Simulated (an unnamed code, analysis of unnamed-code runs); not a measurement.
# Where Na_i (8-fold void) puts its levels in the gap of Na2MoO4 (Fd-3m)

Aim: at which Fermi levels does Na_i (8-fold void) in Na2MoO4 (Fd-3m) change its charge? The model is a cell of 56 host atoms with 1 Na put in.

Calculated with the unnamed code; place-levels on PBEsol runs: charge-transition levels and formation energies with image-charge correction and potential alignment at the atomic sites.

## (1) The starting structure

The cell holds 57 atoms: 17 Na, 8 Mo and 32 O. Its edges and angles: a = 9.086 Å, b = 9.086 Å, c = 9.086 Å, α = 90.0°, β = 90.0°, γ = 90.0°. It derives from Na2MoO4 (space group Fd-3m). Nearest the centre at fractional (0.000, 1.000, 0.000): Na57 at 0.00 Å, Na1 at 1.97 Å, Na15 at 1.97 Å, Na6 at 1.97 Å, Na12 at 1.97 Å, O46 at 2.16 Å, O41 at 2.16 Å, O55 at 2.16 Å.

The host's dielectric constants go in as inputs: 2.94 for the electrons alone, 6.43 with the ions, from a response run on this crystal (DFPT, PBEsol) at that run's own cell.

The cell's shortest repeat is 9.1 Å.

## (2) The runs of each charge state

A transition level is the Fermi level at which two charge states cost the same, so each charge needs its own total energy, at its own relaxed structure.

Each atom starts 0.05 Å or so off its site in a random direction: a symmetric start keeps its symmetry, and would miss off-centre moves and Jahn–Teller distortions. Forces are taken at the zone centre alone. The cell holds 1 electron more than the neutral one, with a uniform background that keeps it neutral on the whole.

The sampling was tested on the host first: at the k-points planned (1x1x1 Gamma-centred) its energy lies 0.003 eV an atom from the dense-mesh value, under the bound of 0.02 eV set for this test; that bounds the host's error, not the defect's.

One state's input; the others differ in charge, spin, start and seed, and in occupations where the table says so.

Input file qm1.relax_smeared/input.yaml:

```yaml
crystal:
  lattice:
    - [9.08573038, 0.0, 0.0]
    - [0.0, 9.08573038, 0.0]
    - [0.0, 0.0, 9.08573038]
  atoms:
    - { symbol: Na, position: [0.125, 0.125, 0.125] }
    - { symbol: Na, position: [0.125, 0.625, 0.625] }
    - { symbol: Na, position: [0.625, 0.125, 0.625] }
    - { symbol: Na, position: [0.625, 0.625, 0.125] }
    - { symbol: Na, position: [0.125, 0.375, 0.375] }
    - { symbol: Na, position: [0.125, 0.875, 0.875] }
    - { symbol: Na, position: [0.625, 0.375, 0.875] }
    - { symbol: Na, position: [0.625, 0.875, 0.375] }
    - { symbol: Na, position: [0.375, 0.375, 0.125] }
    - { symbol: Na, position: [0.375, 0.875, 0.625] }
    - { symbol: Na, position: [0.875, 0.375, 0.625] }
    - { symbol: Na, position: [0.875, 0.875, 0.125] }
    - { symbol: Na, position: [0.375, 0.125, 0.375] }
    - { symbol: Na, position: [0.375, 0.625, 0.875] }
    - { symbol: Na, position: [0.875, 0.125, 0.875] }
    - { symbol: Na, position: [0.875, 0.625, 0.375] }
    - { symbol: Mo, position: [0.0, 0.0, 0.5] }
    - { symbol: Mo, position: [0.0, 0.5, 0.0] }
    - { symbol: Mo, position: [0.5, 0.0, 0.0] }
    - { symbol: Mo, position: [0.5, 0.5, 0.5] }
    - { symbol: Mo, position: [0.25, 0.25, 0.75] }
    - { symbol: Mo, position: [0.25, 0.75, 0.25] }
    - { symbol: Mo, position: [0.75, 0.25, 0.25] }
    - { symbol: Mo, position: [0.75, 0.75, 0.75] }
    - { symbol: O, position: [0.36275759, 0.36275759, 0.86275759] }
    - { symbol: O, position: [0.36275759, 0.86275759, 0.36275759] }
    - { symbol: O, position: [0.86275759, 0.36275759, 0.36275759] }
    - { symbol: O, position: [0.86275759, 0.86275759, 0.86275759] }
    - { symbol: O, position: [0.38724241, 0.11275759, 0.11275759] }
    - { symbol: O, position: [0.38724241, 0.61275759, 0.61275759] }
    - { symbol: O, position: [0.88724241, 0.11275759, 0.61275759] }
    - { symbol: O, position: [0.88724241, 0.61275759, 0.11275759] }
    - { symbol: O, position: [0.11275759, 0.11275759, 0.38724241] }
    - { symbol: O, position: [0.11275759, 0.61275759, 0.88724241] }
    - { symbol: O, position: [0.61275759, 0.11275759, 0.88724241] }
    - { symbol: O, position: [0.61275759, 0.61275759, 0.38724241] }
    - { symbol: O, position: [0.11275759, 0.38724241, 0.11275759] }
    - { symbol: O, position: [0.11275759, 0.88724241, 0.61275759] }
    - { symbol: O, position: [0.61275759, 0.38724241, 0.61275759] }
    - { symbol: O, position: [0.61275759, 0.88724241, 0.11275759] }
    - { symbol: O, position: [0.13724241, 0.13724241, 0.86275759] }
    - { symbol: O, position: [0.13724241, 0.63724241, 0.36275759] }
    - { symbol: O, position: [0.63724241, 0.13724241, 0.36275759] }
    - { symbol: O, position: [0.63724241, 0.63724241, 0.86275759] }
    - { symbol: O, position: [0.13724241, 0.36275759, 0.63724241] }
    - { symbol: O, position: [0.13724241, 0.86275759, 0.13724241] }
    - { symbol: O, position: [0.63724241, 0.36275759, 0.13724241] }
    - { symbol: O, position: [0.63724241, 0.86275759, 0.63724241] }
    - { symbol: O, position: [0.38724241, 0.38724241, 0.38724241] }
    - { symbol: O, position: [0.38724241, 0.88724241, 0.88724241] }
    - { symbol: O, position: [0.88724241, 0.38724241, 0.88724241] }
    - { symbol: O, position: [0.88724241, 0.88724241, 0.38724241] }
    - { symbol: O, position: [0.36275759, 0.13724241, 0.63724241] }
    - { symbol: O, position: [0.36275759, 0.63724241, 0.13724241] }
    - { symbol: O, position: [0.86275759, 0.13724241, 0.13724241] }
    - { symbol: O, position: [0.86275759, 0.63724241, 0.63724241] }
  supercell: [1, 1, 1]
  defects: [{ interstitial: { symbol: Na, position: [0.0, 1.0, 0.0] } }]
total_charge: -1
basis:
  ecutwfc: 420
  xc_grid: 2
hamiltonian:
  xc: pbesol
kpoints:
  mp_grid: { grid: [1, 1, 1] }
scf:
  occupations: { method: fermi_dirac, width: 0.01 }
  max_iter: 100
output:
  forces: true
  charged_corrections: { epsilon: 2.94, static_epsilon: 6.43 }
relax:
  f_tol: 0.01
  max_steps: 80
  random_displacement: { amplitude: 0.05, seed: 6311 }
checkpoint:
  write: "../qm1.relax_smeared.run"
  compress: false
  write_wavefunctions: true
  write_every: 100000
```

On the command line:

```bash
> dft run input.yaml --threads 4 --pin off --max-ram 7536MiB --backend cpu --events-out ev --progress --plain --runs-dir out
```

The run of this state that the levels use, under PBEsol:

Input file qm1.point/input.yaml:

```yaml
crystal:
  checkpoint: "../qm1.relax_smeared.run"
  host: checkpoint
total_charge: -1
basis:
  ecutwfc: 420
  xc_grid: 2
hamiltonian:
  xc: pbesol
kpoints:
  mp_grid: { grid: [1, 1, 1] }
scf:
  occupations: { method: fermi_dirac, width: 0.01 }
  max_iter: 100
output:
  forces: true
  eigenvalues: true
  charged_corrections:
    epsilon: 2.94
    static_epsilon: 6.43
    defect_position: [0.0, 1.0, 0.0]
  eigenstates: { localisation: true }
  populations: true
  band_densities: [{ bands: [v1, v1] }, { bands: [c1, c1] }]
  write_density: true
  write_potential: true
  volumetric_format: npy
  elf: true
checkpoint:
  read: "../qm1.relax_smeared.run"
  write: "../qm1.point.run"
  compress: false
  write_wavefunctions: false
  write_every: 100000
```

Relaxations under PBEsol at the zone centre alone; times on 4 threads of Arm Neoverse V2, shared host:

| charge | moment (μB) | occupations | outcome | steps | largest displacement against the far atoms (Å) | time |
| --- | --- | --- | --- | --- | --- | --- |
| −1 | 0 | fermi-dirac | converged | 5 | 0.37 | 51 s |
| 0 | 1 | fermi-dirac | converged | 5 | 0.38 | 74 s |
| −1 | 2 | fermi-dirac | converged | 6 | 0.37 | 92 s |

Single points under PBEsol at the zone centre alone; times on 4 threads of Arm Neoverse V2, shared host:

| charge | moment (μB) | occupations | outcome | time |
| --- | --- | --- | --- | --- |
| −1 | 0 | fermi-dirac | converged | 4.7 s |
| 0 | 1 | fermi-dirac | converged | 12 s |
| −1 | 2 | fermi-dirac | converged | 14 s |

Distances (Å) from Na57 to the nearest atoms after relaxation with PBEsol:

| charge | moment (μB) | 1. | 2. | 3. | 4. | 5. | 6. |
| --- | --- | --- | --- | --- | --- | --- | --- |
| −1 | 0 | O 2.13 | O 2.13 | O 2.13 | O 2.13 | Na 2.34 | Na 2.34 |
| −1 | 2 | O 2.13 | O 2.13 | O 2.13 | O 2.13 | Na 2.34 | Na 2.34 |
| 0 | 1 | O 2.13 | O 2.13 | O 2.13 | O 2.13 | Na 2.34 | Na 2.34 |

## (3) place-levels, PBEsol

A charged cell interacts with its images and the background, and its potential has another zero than the host's. place-levels removes the first by a point-charge model, screened by the static dielectric constant since the ions have relaxed around the charge, and the second by comparing potentials at atoms far from the defect.

The host is a run of the defect-free crystal in the same cutoffs, grids and k-points, so that basis and sampling errors cancel in part in the differences. Its band edges come from a run of the primitive cell that searches the zone for them. Chemical potentials are energies per atom of Na (bcc), run with the same functional and cutoff.

Input file levels.point.yaml:

```yaml
host:
  run: host.point.run
  levels_from: { run: edges.point.run }
states: [qm1.point.run, q0_M1.point.run, qm1_M2.point.run]
geometry_from:
  qm1.point.run: qm1.relax_smeared.run
  q0_M1.point.run: q0_M1.relax_smeared.run
  qm1_M2.point.run: qm1_M2.relax_smeared.run
  host.point.run: host.relax.run
chemical_potentials:
  Na:
    energy: -1475.868162
    dataset: "<sha256 of the dataset>"
epsilon: 2.94
static_epsilon: 6.43
vertical:
  - { from: qm1.point.run, to: qm1.point_neutral.run }
  - { from: qm1_M2.point.run, to: qm1_M2.point_neutral.run }
```

On the command line:

```bash
> dft place-levels levels.point.yaml -- --threads 4 --pin off --max-ram 7536MiB
```

Numbers of over 12 decimals in the logs are rounded to 6 here.

The log of the run:

```text
[... repeated set-up lines and file paths are left out, and long positions are rounded to six places ...]
(0/-1) 4.463 eV above the valence edge (+4.604 eV without the band-filling correction), in the conduction band
formation energy of charge 0: +2.981 eV with the Fermi level at the valence edge
formation energy of charge -1: +7.445 eV with the Fermi level at the valence edge
vertical -1 to 0: no energy, since no alignment is typed
  the change from vertical[0].from (qm1.point.run) to vertical[0].to (qm1.point_neutral.run): by its potential at epsilon 2.94 it is spread over the cell along a vector, with an rms radius of about 7.6 Å (4.4 4.4 4.4 Å across the planes of the cell's [...]
vertical -1 to 0: no energy, since no alignment is typed
  the change from vertical[1].from (qm1_M2.point.run) to vertical[1].to (qm1_M2.point_neutral.run): by its potential at epsilon 2.94 it stands at 1.000 0.001 0.001, with an rms radius of about 7.1 Å (4.1 4.1 4.1 Å across the planes of the cell's vectors); [...]
  edges by pbesol of host.levels_from (edges.point.run), its mesh sampled to repeats of 32.12 Å (the valence edge -0.006 eV and the conduction edge -0.022 eV from those of the host's own run), gap 4.449 eV; the host is sampled to repeats of 9.09 Å
  the defect's cells are sampled to repeats of 9.09 Å, like sampling
  charge 0: +0.000 eV for its dipole among its images, +0.000 omitted
  states[1] (q0_M1.point.run): levels filled in part (TS 0.016 eV): its energy is of no whole electron's
  charge -1: -82239.4258 eV with its correction of -0.060 eV, at epsilon 6.43, aligned at sites: +0.4099 eV, mean over 32 atomic sites at or beyond 4.54 Å from the defect at [0.0000, 1.0000, 0.0000], with +0.000000 for the charge's moments and without [...]
  states[2] (qm1_M2.point.run): levels filled in part (TS 0.021 eV): its energy is of no whole electron's
  charge -1: states[0] (qm1.point.run) stands 0.071 eV higher, with a moment of 0.00 μB against 2.00
  states[0] (qm1.point.run): levels filled in part (TS 0.035 eV): its energy is of no whole electron's
  of states[1] (q0_M1.point.run): its only k-point is the zone centre, where a defect's energies can be off by tenths of an eV or more: see "From the zone centre to a mesh" in the quickstart; stability_check_not_made
  of states[2] (qm1_M2.point.run): it parts from the run at its places by a charge that spreads by about 4.1 Å along one vector (1.6 Å or more is wide), by its potential at epsilon 2.94, taken for that of held ions (one typed too small widens it), where the [...]
  of states[0] (qm1.point.run): it parts from the run at its places by a charge that spreads by about 4.4 Å along one vector (1.6 Å or more is wide), by its potential at epsilon 2.94, taken for that of held ions (one typed too small widens it), where the cell [...]
  vertical[0].from (qm1.point.run): levels filled in part (TS 0.035 eV): its energy is of no whole electron's
  of vertical[0].from (qm1.point.run): its only k-point is the zone centre, where a defect's energies can be off by tenths of an eV or more: see "From the zone centre to a mesh" in the quickstart; [...]
  vertical[0].to (qm1.point_neutral.run): levels filled in part (TS 0.017 eV): its energy is of no whole electron's
  of vertical[0].to (qm1.point_neutral.run): its only k-point is the zone centre, where a defect's energies can be off by tenths of an eV or more: see "From the zone centre to a mesh" in the quickstart; [...]
  vertical[1].from (qm1_M2.point.run): levels filled in part (TS 0.021 eV): its energy is of no whole electron's
  of vertical[1].from (qm1_M2.point.run): its only k-point is the zone centre, where a defect's energies can be off by tenths of an eV or more: see "From the zone centre to a mesh" in the quickstart; stability_check_not_made; [...]
  vertical[1].to (qm1_M2.point_neutral.run): levels filled in part (TS 0.018 eV): its energy is of no whole electron's
  of vertical[1].to (qm1_M2.point_neutral.run): its only k-point is the zone centre, where a defect's energies can be off by tenths of an eV or more: see "From the zone centre to a mesh" in the quickstart; stability_check_not_made
```

Elapsed: 0.29 s, on 4 threads of Arm Neoverse V2, shared host.

Levels between the charges placed, in eV above the valence top:

|  | gap (eV) | (0/−1) |
| --- | --- | --- |
| PBEsol | 4.45 | 4.46 |

Corrections by state:

| charge | moment (μB) | image terms and alignment (eV) | band filling (eV) | ε used | over the lowest of its charge, as the program ranks them, band filling apart (eV) |
| --- | --- | --- | --- | --- | --- |
| 0 | 1.0 | 0.000 | - | - | 0.000 |
| −1 | 2.0 | -0.060 | -0.141 | 6.43 | 0.000 |
| −1 | 0.0 | -0.064 | - | 6.43 | 0.071 |

The charged structures listed were also run neutral, and place-levels reads from each pair, by the potential or the spins, how wide the charge is by which they differ; that can be the carrier of either run.

| charge | rms radius (Å) | spread where it is widest against the cell (Å) | wide from (Å) | reading |
| --- | --- | --- | --- | --- |
| −1 | 7.1 | 4.08 | 1.57 | wide |

The neutral runs of these pairs need not share the spin of the lowest neutral state, and very wide values only mean spread over the cell.

From the program's caveats on the states, each cut to its opening words:

- charge 0 (1 μB), −1 (2 μB), −1: its only k-point is the zone centre, where a defect's energies can be off by tenths of an eV or more
- charge 0 (1 μB), −1 (2 μB): flagged: stability check not made
- charge −1 (2 μB): it parts from the run at its places by a charge that spreads by about 4.1 Å along one vector (1.6 Å or more is wide), by its potential at epsilon 2.94, taken [...]
- charge −1 (2 μB): a band-filling correction moves a carrier to the host's band edge, which changes its energy by -0.141 eV
- charge −1: it parts from the run at its places by a charge that spreads by about 4.4 Å along one vector (1.6 Å or more is wide), by its potential at epsilon 2.94, taken [...]
- charge −1: its displacements don't fall off away from the defect: farther atoms stand 0.011 Å off the host's places

Formation energies (eV), elemental references (Δμ(Na) = 0.00 eV):

| charge | Fermi level at the valence top | at the conduction bottom |
| --- | --- | --- |
| 0 | 2.98 | 2.98 |
| −1 | 7.44 | 3.00 |

## (4) Outcome

```json
{
  "gap of the host": "4.45 eV (PBEsol)",
  "level (0/minus 1)": "4.46 eV above the valence top, past the conduction bottom (4.60 eV above the valence top without the band-filling term)",
  "lowest of the charges placed, just above the valence top (0.02 eV)": "0",
  "lowest of the charges placed, just below the conduction bottom (0.02 eV)": "0",
  "lowest formation energy at mid-gap of the charges run, elemental references": "2.98 eV"
}
```

Of the charges placed (−1 and 0), 0 is the lowest from 0.02 eV above the valence top to 0.02 eV below the conduction bottom, a gap of 4.45 eV. Charges above 0 were not placed, so these runs say nothing of levels that involve them. States placed: 0 at 1 μB; −1 at 2 μB and 0 μB. Other spin states or structures, where not listed, weren't placed. The program finds carriers beyond a band edge of the host and adds a band-filling term at charge −1 (-0.14 eV); steps to such a charge show no bound level, and a defect level inside a band would be read the same way. Limits: sampling at the zone centre alone can move energies of charged and open-shell states by tenths of an eV or more in cells of this size; PBEsol makes the gap too small and tends to spread out bound carriers; where a gas molecule sets a chemical potential or the host's formation energy, its binding is uncorrected.

[Logs are printed without paths, hosts, clocks, repeated set-up lines and the standing remarks that a program may print on its own settings, such as how far it seeks lower states.]

[Hosts, paths, dates, database ids (printed as entryN), source tags and the programs' standing remarks are cut or masked in the printed files.]

[Where a table of states has a column of steps, it counts the stored structures, which are thinned; the runs took as many ionic steps or more.]

[A defect's name tells the site on which it was built; relaxed atoms can leave that site.]

[For some hosts the program warned that the k-mesh of the response run may be too coarse for force constants and the static dielectric constant; such warnings are not shown here.]
